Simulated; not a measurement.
# Sr2NiWO6: which magnetic order is lowest

Aim: find out whether Sr2NiWO6 carries moments, and which collinear order costs least.

Calculated with an electronic-structure code; PBE with U = 6 eV on Ni d; plane-wave spin-polarised DFT, collinear, default PAW files, self-consistent single point.

The experiments to compare with:

“Type-II antiferromagnetic ordering in double perovskite oxide Sr2NiWO6” (2023, arxiv:2303.14370) reports for Sr2NiWO6, tetragonal B-site ordered double perovskite, by neutron powder diffraction, Rietveld refinement (solid-state synthesised polycrystal, 1.5 K): moment (ordered moment per Ni2+) 1.9 ± 0.2 μB.

Most raw output is cut from this account.

### 1. The starting structure

The structure is tetragonal, space group I4/m (No. 87). The conventional cell has a = 5.557 Å, b = 5.557 Å, c = 7.913 Å, α = 90.00°, β = 90.00°, γ = 90.00°. Sr has 12 O at 2.62 to 2.97 Å nearest. Nearest to Ni lie 6 O at 2.02 to 2.04 Å. Nearest to W lie 6 O at 1.92 to 1.94 Å. Nearest to O lie 1 W at 1.92 Å and 1 Ni at 2.04 Å and 4 Sr at 2.62 to 2.97 Å. Nearest to O lie 1 W at 1.94 Å and 1 Ni at 2.02 Å and 4 Sr at 2.78 Å. Farther neighbours and most contacts between anions are not listed.

### 2. Order 1, typed as ferro +

A self-consistent run from these starting moments shows which magnetic state they lead to.

All moments start parallel, the simplest order.

File input.yaml:

```yaml
crystal:
  lattice:
    - [-2.77855, 2.77855, 3.95655]
    - [2.77855, -2.77855, 3.95655]
    - [2.77855, 2.77855, -3.95655]
  atoms:
    - { symbol: Sr, position: [0.75, 0.25, 0.5] }
    - { symbol: Sr, position: [0.25, 0.75, 0.5] }
    - { symbol: Ni, position: [0.0, 0.0, 0.0], spin: 2.0 }
    - { symbol: W, position: [0.5, 0.5, 0.0] }
    - { symbol: O, position: [0.227, 0.289, 0.516] }
    - { symbol: O, position: [0.289, 0.773, 0.062] }
    - { symbol: O, position: [0.773, 0.711, 0.484] }
    - { symbol: O, position: [0.711, 0.227, 0.938] }
    - { symbol: O, position: [0.255, 0.255, 0.0] }
    - { symbol: O, position: [0.745, 0.745, 0.0] }
magnetization:
  spin_polarized: true
kpoints:
  mp_grid: { grid: [6, 6, 6] }
hamiltonian:
  xc: pbe
  hubbard: { sites: [{ species: Ni, l: d, u_eff: 6.0 }] }
scf:
  occupations: { method: fermi_dirac, width: 0.1 }
checkpoint:
  write: ground.run
  compress: false
  write_wavefunctions: false
  write_every: 100000
```

Run with:

```console
$ dft run input.yaml --threads 4 --pin off --max-ram 15360MiB --backend cpu --events-out ev --progress --plain --runs-dir out
```

Wall time 27 s (4 threads of Arm Neoverse V2, shared host); peak memory 2.6 GiB.

Site moment by atom:

| atom | site moment (μB) |
| --- | --- |
| Sr1 | 0.00 |
| Sr2 | 0.00 |
| Ni3 | 1.71 |
| W4 | 0.02 |
| O5 | 0.03 |
| O6 | 0.03 |
| O7 | 0.03 |
| O8 | 0.03 |
| O9 | 0.03 |
| O10 | 0.03 |

The run ends ferromagnetic, with moments up to 1.71 μB.

### 3. Order 2, typed as antiferro q=(0,0,1/2) +−

Wavevectors q are in fractions of the reciprocal vectors of the first cell as typed.

Opposed moments come next; the k mesh has the same density, so that energies compare.

To compare like with like, the orbital state of the lowest run so far is carried over.

The cell is doubled to 20 atoms to hold this order.

File input.yaml:

```yaml
crystal:
  lattice:
    - [-2.77855, 2.77855, 3.95655]
    - [2.77855, -2.77855, 3.95655]
    - [5.5571, 5.5571, -7.9131]
  atoms:
    - { symbol: Sr, position: [0.75, 0.25, 0.25] }
    - { symbol: Sr, position: [0.75, 0.25, 0.75] }
    - { symbol: Sr, position: [0.25, 0.75, 0.25] }
    - { symbol: Sr, position: [0.25, 0.75, 0.75] }
    - { symbol: Ni, position: [0.0, 0.0, 0.0], spin: 2.0 }
    - { symbol: Ni, position: [0.0, 0.0, 0.5], spin: -2.0 }
    - { symbol: W, position: [0.5, 0.5, 0.0] }
    - { symbol: W, position: [0.5, 0.5, 0.5] }
    - { symbol: O, position: [0.227, 0.289, 0.258] }
    - { symbol: O, position: [0.227, 0.289, 0.758] }
    - { symbol: O, position: [0.289, 0.773, 0.031] }
    - { symbol: O, position: [0.289, 0.773, 0.531] }
    - { symbol: O, position: [0.773, 0.711, 0.242] }
    - { symbol: O, position: [0.773, 0.711, 0.742] }
    - { symbol: O, position: [0.711, 0.227, 0.469] }
    - { symbol: O, position: [0.711, 0.227, 0.969] }
    - { symbol: O, position: [0.255, 0.255, 0.0] }
    - { symbol: O, position: [0.255, 0.255, 0.5] }
    - { symbol: O, position: [0.745, 0.745, 0.0] }
    - { symbol: O, position: [0.745, 0.745, 0.5] }
magnetization:
  spin_polarized: true
kpoints:
  mp_grid: { grid: [6, 6, 3] }
hamiltonian:
  xc: pbe
  hubbard:
    occupation_matrices:
      a2_more:
        matrix:
          - [0.9942, 0.0, 0.0, 0.0, 0.0]
          - [0.0, 0.9956, 0.0, 0.0, 0.0]
          - [0.0, 0.0, 0.9956, 0.0, 0.0]
          - [0.0, 0.0, 0.0, 0.9964, 0.0004]
          - [0.0, 0.0, 0.0, 0.0004, 0.9941]
      a2_less:
        matrix:
          - [0.1386, 0.0, 0.0, 0.0, 0.0]
          - [0.0, 0.9927, 0.0, 0.0, 0.0]
          - [0.0, 0.0, 0.9927, 0.0, 0.0]
          - [0.0, 0.0, 0.0, 0.9475, -0.1934]
          - [0.0, 0.0, 0.0, -0.1934, 0.1798]
    sites:
      - { site: 4, l: d, u_eff: 6.0, starting_ns: [{ spin: up, occupation_matrix: a2_more }, { spin: down, occupation_matrix: a2_less }] }
      - { site: 5, l: d, u_eff: 6.0, starting_ns: [{ spin: up, occupation_matrix: a2_less }, { spin: down, occupation_matrix: a2_more }] }
scf:
  occupations: { method: fermi_dirac, width: 0.1 }
  lower_state_search: "off"
checkpoint:
  write: ground.run
  compress: false
  write_wavefunctions: false
  write_every: 100000
```

Run time: 43 s. Hardware: 4 threads; peak memory 2 GiB.

Site moment by atom:

| atom | site moment (μB) |
| --- | --- |
| Sr1 | 0.00 |
| Sr2 | 0.00 |
| Sr3 | 0.00 |
| Sr4 | 0.00 |
| Ni5 | 1.71 |
| Ni6 | -1.71 |
| W7 | 0.01 |
| W8 | -0.01 |
| O9 | 0.03 |
| O10 | -0.03 |
| O11 | 0.03 |
| O12 | -0.03 |
| O13 | -0.03 |
| O14 | 0.03 |
| O15 | -0.03 |
| O16 | 0.03 |
| O17 | 0.03 |
| O18 | -0.03 |
| O19 | 0.03 |
| O20 | -0.03 |

The run ends antiferromagnetic, with moments up to 1.71 μB, 0.0965 meV an atom below the first run in free energy.

### 4. Start 3: antiferro q=(0,1/2,0) +−

The density is converged from the given moments; the state reached depends on that start.

To compare like with like, the orbital state of the lowest run so far is carried over.

This order needs a doubled cell of 20 atoms.

This run holds the same structure in another cell (b 5.576 → 11.153 Å, c 11.153 → 5.576 Å).

File input.yaml:

```yaml
crystal:
  lattice:
    - [-2.77855, 2.77855, 3.95655]
    - [5.5571, -5.5571, 7.9131]
    - [2.77855, 2.77855, -3.95655]
  atoms:
    - { symbol: Sr, position: [0.75, 0.125, 0.5] }
    - { symbol: Sr, position: [0.75, 0.625, 0.5] }
    - { symbol: Sr, position: [0.25, 0.375, 0.5] }
    - { symbol: Sr, position: [0.25, 0.875, 0.5] }
    - { symbol: Ni, position: [0.0, 0.0, 0.0], spin: 2.0 }
    - { symbol: Ni, position: [0.0, 0.5, 0.0], spin: -2.0 }
    - { symbol: W, position: [0.5, 0.25, 0.0] }
    - { symbol: W, position: [0.5, 0.75, 0.0] }
    - { symbol: O, position: [0.227, 0.1445, 0.516] }
    - { symbol: O, position: [0.227, 0.6445, 0.516] }
    - { symbol: O, position: [0.289, 0.3865, 0.062] }
    - { symbol: O, position: [0.289, 0.8865, 0.062] }
    - { symbol: O, position: [0.773, 0.3555, 0.484] }
    - { symbol: O, position: [0.773, 0.8555, 0.484] }
    - { symbol: O, position: [0.711, 0.1135, 0.938] }
    - { symbol: O, position: [0.711, 0.6135, 0.938] }
    - { symbol: O, position: [0.255, 0.1275, 0.0] }
    - { symbol: O, position: [0.255, 0.6275, 0.0] }
    - { symbol: O, position: [0.745, 0.3725, 0.0] }
    - { symbol: O, position: [0.745, 0.8725, 0.0] }
magnetization:
  spin_polarized: true
kpoints:
  mp_grid: { grid: [6, 3, 6] }
hamiltonian:
  xc: pbe
  hubbard:
    occupation_matrices:
      a2_more:
        matrix:
          - [0.9942, 0.0, 0.0, 0.0, 0.0]
          - [0.0, 0.9956, 0.0, 0.0, 0.0]
          - [0.0, 0.0, 0.9956, 0.0, 0.0]
          - [0.0, 0.0, 0.0, 0.9964, 0.0004]
          - [0.0, 0.0, 0.0, 0.0004, 0.994]
      a2_less:
        matrix:
          - [0.1386, 0.0, 0.0, 0.0, 0.0]
          - [0.0, 0.9926, -0.0001, 0.0, 0.0]
          - [0.0, -0.0001, 0.9926, 0.0, 0.0]
          - [0.0, 0.0, 0.0, 0.9478, -0.1927]
          - [0.0, 0.0, 0.0, -0.1927, 0.1796]
    sites:
      - { site: 4, l: d, u_eff: 6.0, starting_ns: [{ spin: up, occupation_matrix: a2_more }, { spin: down, occupation_matrix: a2_less }] }
      - { site: 5, l: d, u_eff: 6.0, starting_ns: [{ spin: up, occupation_matrix: a2_less }, { spin: down, occupation_matrix: a2_more }] }
scf:
  occupations: { method: fermi_dirac, width: 0.1 }
  lower_state_search: "off"
checkpoint:
  write: ground.run
  compress: false
  write_wavefunctions: false
  write_every: 100000
```

It took 68 s on 4 threads; peak memory 2.7 GiB; 4.5 min of CPU time.

Site moment by atom:

| atom | site moment (μB) |
| --- | --- |
| Sr1 | 0.00 |
| Sr2 | 0.00 |
| Sr3 | 0.00 |
| Sr4 | 0.00 |
| Ni5 | 1.70 |
| Ni6 | -1.70 |
| W7 | 0.00 |
| W8 | 0.00 |
| O9 | 0.03 |
| O10 | -0.03 |
| O11 | -0.03 |
| O12 | 0.03 |
| O13 | -0.03 |
| O14 | 0.03 |
| O15 | 0.03 |
| O16 | -0.03 |
| O17 | 0.03 |
| O18 | -0.03 |
| O19 | -0.03 |
| O20 | 0.03 |

The run ends antiferromagnetic, with moments up to 1.70 μB, 1.36 meV an atom below the first run in free energy.

### 5. Order 4, typed as antiferro q=(1/2,1/2,1/2) +−

The shells start from the occupation matrices of the lowest run so far, in the hope that the orders share one orbital state.

The cell is doubled to 20 atoms to hold this order.

This run holds the same structure in another cell (a 5.576 → 11.153 Å, b 11.153 → 7.913 Å, c 5.576 → 5.557 Å, α 120.2 → 90.0°, β 120.2 → 60.1°, γ 89.6 → 44.8°).

File input.yaml:

```yaml
crystal:
  lattice:
    - [-5.5571, 5.5571, 7.9131]
    - [0.0, 0.0, 7.9131]
    - [0.0, 5.5571, 0.0]
  atoms:
    - { symbol: Sr, position: [0.0, 0.25, 0.5] }
    - { symbol: Sr, position: [0.5, 0.25, 0.5] }
    - { symbol: Sr, position: [0.5, 0.75, 0.5] }
    - { symbol: Sr, position: [0.0, 0.75, 0.5] }
    - { symbol: Ni, position: [0.0, 0.0, 0.0], spin: 2.0 }
    - { symbol: Ni, position: [0.5, 0.0, 0.0], spin: -2.0 }
    - { symbol: W, position: [0.0, 0.5, 0.0] }
    - { symbol: W, position: [0.5, 0.5, 0.0] }
    - { symbol: O, position: [0.711, 0.289, 0.516] }
    - { symbol: O, position: [0.211, 0.289, 0.516] }
    - { symbol: O, position: [0.727, 0.773, 0.062] }
    - { symbol: O, position: [0.227, 0.773, 0.062] }
    - { symbol: O, position: [0.789, 0.711, 0.484] }
    - { symbol: O, position: [0.289, 0.711, 0.484] }
    - { symbol: O, position: [0.773, 0.227, 0.938] }
    - { symbol: O, position: [0.273, 0.227, 0.938] }
    - { symbol: O, position: [0.0, 0.255, 0.0] }
    - { symbol: O, position: [0.5, 0.255, 0.0] }
    - { symbol: O, position: [0.0, 0.745, 0.0] }
    - { symbol: O, position: [0.5, 0.745, 0.0] }
magnetization:
  spin_polarized: true
kpoints:
  mp_grid: { grid: [3, 6, 6] }
hamiltonian:
  xc: pbe
  hubbard:
    occupation_matrices:
      a2_more:
        matrix:
          - [0.9937, 0.0, 0.0, 0.0, 0.0]
          - [0.0, 0.9956, 0.0, 0.0, 0.0]
          - [0.0, 0.0, 0.9956, 0.0, 0.0]
          - [0.0, 0.0, 0.0, 0.9964, 0.0003]
          - [0.0, 0.0, 0.0, 0.0003, 0.9936]
      a2_less:
        matrix:
          - [0.1416, 0.0, 0.0001, 0.0, 0.0]
          - [0.0, 0.9926, 0.0, 0.0, 0.0]
          - [0.0001, 0.0, 0.9926, 0.0, 0.0001]
          - [0.0, 0.0, 0.0, 0.9475, -0.1928]
          - [0.0, 0.0, 0.0001, -0.1928, 0.1824]
    sites:
      - { site: 4, l: d, u_eff: 6.0, starting_ns: [{ spin: up, occupation_matrix: a2_more }, { spin: down, occupation_matrix: a2_less }] }
      - { site: 5, l: d, u_eff: 6.0, starting_ns: [{ spin: up, occupation_matrix: a2_less }, { spin: down, occupation_matrix: a2_more }] }
scf:
  occupations: { method: fermi_dirac, width: 0.1 }
  lower_state_search: "off"
checkpoint:
  write: ground.run
  compress: false
  write_wavefunctions: false
  write_every: 100000
```

It took 38 s on 4 threads; peak memory 2.5 GiB.

The run ends antiferromagnetic, with moments up to 1.71 μB, 0.0730 meV an atom below the first run in free energy.

### 6. Start 5: antiferro q=(0,0,1/2) +−

The same order again, its shells started from the orbital state of the lowest run.

input.yaml, the sections that differ from step 5:

```yaml
crystal:
  lattice:
    - [-2.77855, 2.77855, 3.95655]
    - [2.77855, -2.77855, 3.95655]
    - [5.5571, 5.5571, -7.9131]
  atoms:
    - { symbol: Sr, position: [0.75, 0.25, 0.25] }
    - { symbol: Sr, position: [0.75, 0.25, 0.75] }
    - { symbol: Sr, position: [0.25, 0.75, 0.25] }
    - { symbol: Sr, position: [0.25, 0.75, 0.75] }
    - { symbol: Ni, position: [0.0, 0.0, 0.0], spin: 2.0 }
    - { symbol: Ni, position: [0.0, 0.0, 0.5], spin: -2.0 }
    - { symbol: W, position: [0.5, 0.5, 0.0] }
    - { symbol: W, position: [0.5, 0.5, 0.5] }
    - { symbol: O, position: [0.227, 0.289, 0.258] }
    - { symbol: O, position: [0.227, 0.289, 0.758] }
    - { symbol: O, position: [0.289, 0.773, 0.031] }
    - { symbol: O, position: [0.289, 0.773, 0.531] }
    - { symbol: O, position: [0.773, 0.711, 0.242] }
    - { symbol: O, position: [0.773, 0.711, 0.742] }
    - { symbol: O, position: [0.711, 0.227, 0.469] }
    - { symbol: O, position: [0.711, 0.227, 0.969] }
    - { symbol: O, position: [0.255, 0.255, 0.0] }
    - { symbol: O, position: [0.255, 0.255, 0.5] }
    - { symbol: O, position: [0.745, 0.745, 0.0] }
    - { symbol: O, position: [0.745, 0.745, 0.5] }
kpoints:
  mp_grid: { grid: [6, 6, 3] }
# magnetization, hamiltonian, scf, checkpoint: as in step 5
```

The job ended after 71 s (4 threads; peak memory 2.7 GiB; 4.7 min of CPU time).

The run ends antiferromagnetic, with moments up to 1.71 μB, 0.0965 meV an atom below the first run in free energy.

It ends on the same state as the earlier run of this order.

### 7. Start 6: ferro +

An open shell under U can end in several orbital states, so this order is run again from the occupation matrices of the lowest run so far.

File input.yaml:

```yaml
crystal:
  lattice:
    - [-2.77855, 2.77855, 3.95655]
    - [2.77855, -2.77855, 3.95655]
    - [2.77855, 2.77855, -3.95655]
  atoms:
    - { symbol: Sr, position: [0.75, 0.25, 0.5] }
    - { symbol: Sr, position: [0.25, 0.75, 0.5] }
    - { symbol: Ni, position: [0.0, 0.0, 0.0], spin: 2.0 }
    - { symbol: W, position: [0.5, 0.5, 0.0] }
    - { symbol: O, position: [0.227, 0.289, 0.516] }
    - { symbol: O, position: [0.289, 0.773, 0.062] }
    - { symbol: O, position: [0.773, 0.711, 0.484] }
    - { symbol: O, position: [0.711, 0.227, 0.938] }
    - { symbol: O, position: [0.255, 0.255, 0.0] }
    - { symbol: O, position: [0.745, 0.745, 0.0] }
magnetization:
  spin_polarized: true
kpoints:
  mp_grid: { grid: [6, 6, 6] }
hamiltonian:
  xc: pbe
  hubbard:
    occupation_matrices:
      a2_more:
        matrix:
          - [0.9937, 0.0, 0.0, 0.0, 0.0]
          - [0.0, 0.9956, 0.0, 0.0, 0.0]
          - [0.0, 0.0, 0.9956, 0.0, 0.0]
          - [0.0, 0.0, 0.0, 0.9964, 0.0003]
          - [0.0, 0.0, 0.0, 0.0003, 0.9936]
      a2_less:
        matrix:
          - [0.1416, 0.0, 0.0001, 0.0, 0.0]
          - [0.0, 0.9926, 0.0, 0.0, 0.0]
          - [0.0001, 0.0, 0.9926, 0.0, 0.0001]
          - [0.0, 0.0, 0.0, 0.9475, -0.1928]
          - [0.0, 0.0, 0.0001, -0.1928, 0.1824]
    sites:
      - { site: 2, l: d, u_eff: 6.0, starting_ns: [{ spin: up, occupation_matrix: a2_more }, { spin: down, occupation_matrix: a2_less }] }
scf:
  occupations: { method: fermi_dirac, width: 0.1 }
  lower_state_search: "off"
checkpoint:
  write: ground.run
  compress: false
  write_wavefunctions: false
  write_every: 100000
```

It took 31 s on 4 threads; peak memory 1.5 GiB; 1.9 min of CPU time.

The run ends ferromagnetic, with moments up to 1.71 μB.

It ends on the same state as the earlier run of this order.

### 8. The states side by side

Lowest of the starts tried; no proof of the ground state. Ranking, by row:

| typed order | final state | order kept | energy over the lowest (meV an atom) | energy (meV a magnetic atom) | largest moment (μB) | net moment (μB a cell) | atoms |
| --- | --- | --- | --- | --- | --- | --- | --- |
| antiferro q=(0,1/2,0) +- | antiferromagnetic | yes | 0 | 0 | 1.699 | 0 | 20 |
| antiferro q=(0,0,1/2) +- | antiferromagnetic | yes | 1.265 | 12.65 | 1.706 | 0 | 20 |
| antiferro q=(1/2,1/2,1/2) +- | antiferromagnetic | yes | 1.288 | 12.88 | 1.707 | 0 | 20 |
| ferro + | ferromagnetic | yes | 1.361 | 13.61 | 1.706 | 2 | 10 |

### 9. Against a Heisenberg model

Couplings from a run on the lowest state (constrained moments), for some of the shells:

| pair | distance (Å) | mean J (meV) | range within the shell (meV) |
| --- | --- | --- | --- |
| Ni–Ni | 5.56 | -0.0744 | 0.0060 |
| Ni–Ni | 5.58 | -0.0390 | 0.0063 |
| Ni–Ni | 7.86 | -1.03 | 0 |
| Ni–Ni | 7.91 | -1.13 | 0 |
| Ni–Ni | 9.64 | -1.3e-4 | 0 |
| Ni–Ni | 9.67 | -3.6e-4 | 0 |

With E = −Σ J e·e over ordered pairs, summed pair by pair out to 11.11 Å, the orders cost (meV a magnetic atom):

| typed order | self-consistent | from the couplings |
| --- | --- | --- |
| antiferro q=(0,1/2,0) +- | 0.0 | 0.0 |
| antiferro q=(0,0,1/2) +- | 12.6 | 12.5 |
| antiferro q=(1/2,1/2,1/2) +- | 12.9 | 12.8 |
| ferro + | 13.6 | 13.4 |

### 10. Results

| Item | Value |
| --- | --- |
| lowest state found | antiferromagnetic (typed antiferro q=(0,1/2,0) +−) |
| largest site moment in that state | 1.70 μB |
| net moment a cell in that state | 0 μB |
| next state | antiferromagnetic, 12.6 meV a magnetic atom higher |

In words: Of the runs that finished, the antiferromagnetic state from the start «antiferro q=(0,1/2,0) +−» lies lowest, with moments up to 1.70 μB, 13 meV a magnetic atom below the next, another antiferromagnetic state. The moments on Ni change by no more than 1 % between the orders, so they keep their size. The couplings rank the orders as the self-consistent runs do; the largest miss is 0.214 meV, on an order at 13.6 meV.

What this leaves open: Only the starts of this study were tried, which is no proof of the ground state: further patterns and wavevectors are not in the ranking. Computed site moments are spin alone, inside a sphere; measured ones hold the orbital part as well. The cell is a database entry; whether it is the phase that this substance takes at low temperature was not checked, so the results belong to this structure alone. The program's own search for lower states was off in the run that this rests on.

Calculation against experiment:

| quantity | measured | PBE with U = 6 eV on Ni d |
| --- | --- | --- |
| moment (Ni) (μB) | 1.9 | 1.70 (-10.6 %) |

Measured values from arxiv:2303.14370 (2023).

**Verdict.** The moment is off by -10.6 %. No cell relaxation is part of this session.

[Logs and program files are shortened in this print: banners, set-up blocks, solver, clock and traceback lines can be left out without a mark of their own.]

[Logs are printed without paths, hosts, clocks, repeated set-up lines and the standing remarks that a program may print on its own settings, such as how far it seeks lower states.]

[Hosts, paths, dates, database ids (printed as entryN), source tags and the programs' standing remarks are cut or masked in the printed files.]

[Where a cell is said to come from a database of computed structures, the database is the Materials Project.]
